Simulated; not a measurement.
## MoO2F2 (model structure): second-harmonic generation and kin

How strongly does MoO2F2 (model structure) double the frequency of light? The cell was made here by substitution or stacking, whether or not such a phase is known.

Method: DFT, PBE, plane-wave PAW, default files, scalar-relativistic, independent-particle optical response without local fields.

**1. The starting structure**

The cell holds 5 atoms: 1 Mo, 2 F and 2 O. Its edges and angles: a = 3.802 Å, b = 3.802 Å, c = 31.001 Å, α = 90.0°, β = 90.0°, γ = 90.2°. All W replaced by Mo in a single layer of WO2F2. Vacuum lies along c. The height across the vacuum is the one that the program set for its solve, not the one typed.

**2. Relaxation**

The structure was built or cut out here, so it is relaxed before any spectrum is computed.

This step: DFT, PBE, plane-wave PAW, default files, scalar-relativistic, relaxation.

The input, input.yaml:

```yaml
crystal:
  lattice:
    - [3.80211381, 0.0, 0.0]
    - [-0.01595855, 3.80208033, 0.0]
    - [0.0, 0.0, 19.66518055]
  atoms:
    - { symbol: Mo, position: [0.0, 0.0, 0.5] }
    - { symbol: F, position: [0.93195364, 0.06804636, 0.40845492] }
    - { symbol: F, position: [0.93195364, 0.06804636, 0.59154508] }
    - { symbol: O, position: [0.45464409, 0.04155594, 0.5] }
    - { symbol: O, position: [0.95844406, 0.54535591, 0.5] }
  periodic: [true, true, false]
kpoints:
  mp_grid: { grid: [7, 7, 1] }
scf:
  occupations: { method: fermi_dirac, width: 0.05 }
hamiltonian:
  xc: pbe
  pseudopotentials: { kind: paw }
output:
  forces: true
  stress: true
relax:
  f_tol: 0.02
  max_steps: 50
  cell: {}
```

Launch:

```
$ dft run input.yaml --threads 4 --pin off --max-ram 8192MiB --backend cpu --events-out ev --progress --plain --runs-dir out
```

Numbers of over 12 decimals in the logs are rounded to 6 here.

The program printed:

```text
[...]
cell:  # Å, volume = 497.0975 Å³
    - [4.004369, 0.00175345, 0.0]
    - [-0.015054, 4.004341, 0.0]
    - [0.0, 0.0, 31.001002]
  atoms:
    - { symbol: Mo, position: [0.016905, -0.016905, 0.317170] }
    - { symbol: F, position: [0.923836, 0.076164, 0.259802] }
    - { symbol: F, position: [0.923836, 0.076164, 0.374538] }
    - { symbol: O, position: [0.444691, 0.032272, 0.317170] }
    - { symbol: O, position: [0.967728, 0.555309, 0.317170] }
[key lines of the parts left out:]
SCF converged after 8 iterations
Free energy (F): -7708.508513 eV
Fermi energy:    -7.384740 eV
P = ½ c Tr σ = 0.0467 N/m
```

Wall time 15 s (4 threads of AMD EPYC 9R45, shared host); peak memory 0.83 GiB.

With the open boundary the program solves in a cell lengthened to 31.0 Å along the normal; volumes below are of that cell.

Step by step:

| step | energy less that of the first step (eV) | largest force component (eV/Å) | volume (Å³) |
| --- | --- | --- | --- |
| 1 | 0.0000 | 0.7353 | 448.15 |
| 2 | -0.1019 | 0.6966 | 463.53 |
| 3 | -0.1378 | 0.4957 | 474.60 |
| 4 | -0.1532 | 0.1546 | 484.41 |
| 5 | -0.1534 | 0.0404 | 486.28 |
| 6 | -0.1536 | 0.0157 | 486.14 |
| 7* | -0.1991 | 0.0192 | 486.14 |
| 8 | -0.1985 | 0.1348 | 493.39 |
| 9 | -0.1981 | 0.0267 | 496.28 |
| 10 | -0.1979 | 0.0090 | 496.85 |
| 11 | -0.1978 | 0.0018 | 497.10 |
| 12* | -0.2056 | 0.0021 | 497.10 |

Relaxation steps marked * repeat the geometry before them on a plane-wave basis chosen anew for their cell, so energy and pressure can jump there.

Forces are held to the 4 operations that the run works with; a distortion that breaks them can't arise in this run.

| cell as run | before | after | change |
| --- | --- | --- | --- |
| a (Å) | 3.802 | 4.004 | +5.3 % |
| b (Å) | 3.802 | 4.004 | +5.3 % |
| γ (°) | 90.24 | 90.19 | -0.1 % |

The atoms that moved most (Å, along periodic axes as changes of fractional coordinates times the final cell, across vacuum about the mean position):

| atom | dx | dy | dz | length |
| --- | --- | --- | --- | --- |
| Mo1 | 0.068 | -0.068 | 0.000 | 0.096 |
| O5 | 0.037 | 0.040 | 0.000 | 0.054 |
| O4 | -0.040 | -0.037 | 0.000 | 0.054 |
| F3 | -0.033 | 0.032 | -0.022 | 0.051 |
| F2 | -0.033 | 0.032 | 0.022 | 0.051 |

The relaxation ends with a largest force component of 0.0021 eV/Å.

**3. Ground state and bands**

The self-consistent density comes first; it also tells whether there is a gap, which decides the occupations and the need for a Drude term.

This step: DFT, PBE, plane-wave PAW, default files, scalar-relativistic, ground state.

The input, input.yaml:

```yaml
crystal:
  lattice:
    - [4.0043688988, 0.0017534485, 0.0]
    - [-0.0150540389, 4.0043409855, 0.0]
    - [0.0, 0.0, 18.56]
  atoms:
    - { symbol: Mo, position: [0.0169050229, -0.0169050229, 0.5] }
    - { symbol: F, position: [0.9238356226, 0.0761643774, 0.4041780454] }
    - { symbol: F, position: [0.9238356226, 0.0761643774, 0.5958219546] }
    - { symbol: O, position: [0.4446912238, 0.0322720619, 0.5] }
    - { symbol: O, position: [0.9677279381, 0.5553087762, 0.5] }
kpoints:
  mp_grid: { grid: [7, 7, 1] }
  band_path:
    path:
      - [0.0, 0.0, 0.0]
      - [-0.49834474, -0.49834474, 0.0]
      - [0.49834474, -0.50165526, 0.0]
      - [0.5, -0.5, 0.0]
      - [0.0, 0.0, 0.0]
    npoints: 15
scf:
  occupations: { method: fermi_dirac, width: 0.05 }
  n_extra_bands: 9
hamiltonian:
  xc: pbe
  pseudopotentials: { kind: paw }
output:
  forces: true
  stress: true
  populations: true
  write_bands: true
  write_density: true
  write_potential: true
  elf: true
  volumetric_format: npy
```

The program printed:

```text
[...]
Crystal: 5 atoms, lattice volume = 297.607 Å³
Basis set: ecut = 420 eV, 5843 PW (Γ), exchange–correlation on 54×54×250 points (8 copies of the dense FFT grid, shifted against one another)
Bands: 29, of which v1, the nominal top of the filled ones, is band 20 counted from 1 (19 counted from 0)
[...]
k-points: 16 of 49 (time reversal used)
[...]
SCF 1 converged in 8 iterations: F = -7708.508499 eV  dr2 = 1.52e-9
[...]
SCF converged after 8 iterations
[...]
Free energy (F): -7708.508499 eV
[...]
Fermi energy:    -4.518032 eV
[...]
```

Run time: 2.7 s. Hardware: 4 threads; peak memory 0.74 GiB; 10 s of CPU time.

Numbers from this step:

```
free energy                  : -7708.5085 eV
Fermi energy                 : -4.518 eV
gap by band count            : 3.146 eV
electrons                    : 40
symmetry operations          : 4
gap on the k-mesh            : 3.146 eV
gap on the path              : 3.053 eV
least direct gap on the path : 4.084 eV
```

There is a gap, 3.05 eV on the path.

**4. Spectrum**

The spectrum is a sum over vertical transitions between filled and empty bands at the fixed density, so many empty bands are needed.

This step: DFT, PBE, plane-wave PAW, default files, scalar-relativistic, independent-particle optical response without local fields.

input.yaml, the sections that differ from step 3:

```yaml
kpoints:
  mp_grid: { grid: [7, 7, 1] }
scf:
  occupations: { method: fixed }
output:
  optics:
    e_range: [0, 20]
    de: 0.05
    sigma: 0.05
    nscf_kmesh: { grid: [10, 10, 1] }
    bands: { spectra_wanted_up_to: 20 }
# crystal, hamiltonian: as in step 3
```

The program printed:

```text
[...]
Crystal: 5 atoms, lattice volume = 297.607 Å³
Basis set: ecut = 420 eV, 5843 PW (Γ)
Bands: 25, of which v1, the nominal top of the filled ones, is band 20 counted from 1 (19 counted from 0)
Symmetry: 4 space group operations
[...]
k-points: 16 of 49 (time reversal used)
[...]
SCF iter   1: F=—  HF=-7708.506001 eV  |F-HF|=—  |Δ(HF+E_count)|=         —  Δρ=2.02e-3  dr2=6.46e-3  ethr=1.77e-3  ⟨swp⟩=5.8  Hψ=1931  notcnv=0  defer=40
[...]
SCF iter   9: F=-7708.508963 eV  HF=-7708.508963 eV  |F-HF|=1.46e-11  |Δ(HF+E_count)|=   3.58e-9  Δρ=7.02e-8  dr2=7.73e-12  ethr=1.00e-12  ⟨swp⟩=8.9  Hψ=1736  notcnv=0
SCF 1 converged in 9 iterations: F = -7708.508963 eV  dr2 = 7.73e-12
[...]
NSCF: frozen V_eff on 31 k-points
[...]
output.optics: what the bands over the 87 summed would add to eps1, eps2 and the energy-loss function is held between a lower and an upper bound (8 Lanczos steps). eps1, eps2 and their loss function (loss_summed_bands) are given on every row as the summed bands alone make them. Along an axis, on a row where the two bounds hold the loss function to about 1 % of the greater of itself and 0.5 % of |1/eps|, its cell (loss_completed) is given, with the completed eps1 and eps2 that it is formed of (a cell that is left empty reads nan in the table and null in the record). The two bounds hold it so along every axis on all 401 rows up to 20.000 eV. [rest of the remark cut]
SCF converged after 9 iterations
Free energy (F): -7708.508963 eV
[...]
Internal energy: -7708.508963 eV  (E = F + TS)
E sigma→0 (E₀):  -7708.508963 eV
Fermi energy:    -6.096669 eV
[...]
--- Band table (eV; the first three rows and the last of 16) ---
  k-point 0: bands = [... 16 lower, -7.9617, -7.5514, -7.4760, -7.3519, -2.8528, -2.6710, -2.4444, -0.5824, ... 1 higher]
  k-point 1: bands = [... 16 lower, -7.8214, -7.5232, -7.4147, -7.1999, -2.8588, -2.6336, -2.3515, -0.4134, ... 1 higher]
  k-point 2: bands = [... 16 lower, -7.7430, -7.5441, -7.1131, -7.0936, -2.5946, -2.5180, -2.0623, -0.4206, ... 1 higher]
  k-point 15: bands = [... 16 lower, -7.9988, -6.9270, -6.8365, -6.0967, -1.8549, -1.7515, -1.7320, 1.4618, ... 1 higher]
```

Wall time 17 s (4 threads); peak memory 1.4 GiB.

Numbers from this step:

* static polarisability along x: 1.368 Å
* onset (0.5 % absorbance, or the direct gap if higher): 4.134 eV
* strongest absorbance peak: 5.075 eV
* peak absorbance: 26.08 %
* least direct gap on the mesh: 4.134 eV
* bands summed: 87
* spectra valid up to: 27.05 eV
* program's estimate of the k-sum error in Im epsilon: 0.13 %
* electrons in the f-sum: 20.46

The absorbance of the free sheet, E ∥ x or y has structure finer than the step of the table below, so its rows give means over 0.5 eV, whole bins alone (the curve runs from 0 to 20 eV). Peaks (eV: height): 4.40: 16.7, 5.05: 25.6, 7.15: 16.4.

Absorbance of the free sheet, E ∥ x or y against photon energy; means over each step:

| photon energy (eV) | absorbance of the free sheet, E ∥ x or y (%) |
| --- | --- |
| 3.5 | 0 |
| 4.0 | 1.56 |
| 4.5 | 9.08 |
| 5.0 | 13.7 |
| 5.5 | 3.51 |
| 6.0 | 1.99 |
| 6.5 | 2.43 |
| 7.0 | 8.21 |
| 7.5 | 7.74 |
| 8.0 | 5.56 |
| 8.5 | 4.87 |
| 9.0 | 5.19 |
| 9.5 | 4.30 |
| 10.0 | 3.33 |
| 10.5 | 2.79 |
| 11.0 | 2.52 |
| 11.5 | 2.49 |
| 12.0 | 2.41 |
| 12.5 | 2.43 |
| 13.0 | 2.07 |
| 13.5 | 2.69 |
| 14.0 | 2.57 |
| 14.5 | 2.45 |
| 15.0 | 2.65 |
| 15.5 | 3.19 |
| 16.0 | 3.46 |
| 16.5 | 3.11 |
| 17.0 | 3.68 |
| 17.5 | 3.86 |
| 18.0 | 3.82 |
| 18.5 | 3.63 |
| 19.0 | 4.19 |
| 19.5 | 4.68 |

**5. Second-order susceptibility**

Perturbation theory gives the static χ(2) as a third derivative of the energy, with local fields and without empty bands; it vanishes with a centre of inversion.

This step: DFT, PBE, plane-wave PAW, default files, scalar-relativistic, static second-order response by perturbation theory.

input.yaml, as its differences from that of step 4:

```diff
@@ -11,2 +11,3 @@
     - { symbol: O, position: [0.9677279381, 0.5553087762, 0.5] }
+  periodic: [true, true, false]
 kpoints:
@@ -18,8 +19,3 @@
   pseudopotentials: { kind: paw }
-output:
-  optics:
-    e_range: [0, 20]
-    de: 0.05
-    sigma: 0.05
-    nscf_kmesh: { grid: [10, 10, 1] }
-    bands: { spectra_wanted_up_to: 20 }
+dielectric:
+  raman: true
```

The program printed:

```text
[...]
Crystal: 5 atoms, lattice volume = 495.700 Å³
Basis set: ecut = 420 eV, 9687 PW (Γ), exchange–correlation on 54×54×432 points (8 copies of the dense FFT grid, shifted against one another)
Bands: 25, of which v1, the nominal top of the filled ones, is band 20 counted from 1 (19 counted from 0)
[...]
k-points: 25 of 49 (irreducible under 1 space group operation, time reversal used)
[...]
SCF 1 converged in 9 iterations: F = -7708.508555 eV  dr2 = 1.09e-11
[...]
DFPT response loops at Γ: preconditioner auto → none (the input reference at scf.mixing.eps_inf says where Resta's filter doesn't serve); β = 0.50; Broyden in place of MSR1
[...]
Bands: 21, of which v1, the nominal top of the filled ones, is band 20 counted from 1 (19 counted from 0)
k-points: 20 of 64 (irreducible under 2 space group operations, time reversal used)
[...]
SCF 1 converged in 7 iterations: F = -7708.501796 eV  dr2 = 8.50e-11
[...]
SCF converged after 9 iterations
Free energy (F): -7708.508555 eV
[...]
Fermi energy:    -8.963310 eV
[...]
ε∞ (high-frequency dielectric tensor):
[...]
α∞ (the layer's polarisability for a field applied outside it; Å, Gaussian; ε∞ is over the cell's 30.914 Å):
[...]
solved inside a basis spanned on kpoints, on 8×8×1 k-points: ε∞ is read to err by 1.9e-3, Z* by 2.0e-2 e (field_mesh: kpoints solves on kpoints); Z* is corrected for what the basis lacks
[...]
```

Run time: 81 s. Hardware: 4 threads; peak memory 1.9 GiB.

This step gave:

```
largest chi(2) component at low energy : 15.29 nm pm/V
```

Static second-order susceptibility, cell value times cell height. Chi2, by row:

| component | χ(2) (nm·pm/V) |
| --- | --- |
| xxx | -15.29 |
| xzz | -0.2 |
| yyy | 15.29 |
| yzz | 0.2 |

**6. What came out**

```yaml
gap_on_the_path: 3.05 eV
least_direct_gap_on_the_path: 4.08 eV
static_polarisability_along_x: 1.37 Å
onset_0p5_absorbance_or_the_direct_gap_if_higher: 4.13 eV
strongest_absorbance_peak: 5.07 eV
peak_absorbance: 26.1 %
largest_chi_2_component_at_low_energy_second_order_susceptibility: 15.3 nm pm/V
```

In words: The largest component at low energy is 15.3 nm pm/V. In the base spectrum excitons and phonon-assisted transitions are missing, and so are local fields; PBE gaps are as a rule too small, which pulls the onset down and the polarisability up. In the base run ε includes the program's bounded estimate of what the bands above those summed add. In the base run the cell is 18.6 Å high, and the in-plane polarisability is (ε − 1) times that height over 4π; a run in another cell uses its own height.

[Logs are printed without paths, hosts, clocks, repeated set-up lines and the standing remarks that a program may print on its own settings, such as how far it seeks lower states.]

[Hosts, paths, dates, database ids (printed as entryN), source tags and the programs' standing remarks are cut or masked in the printed files.]
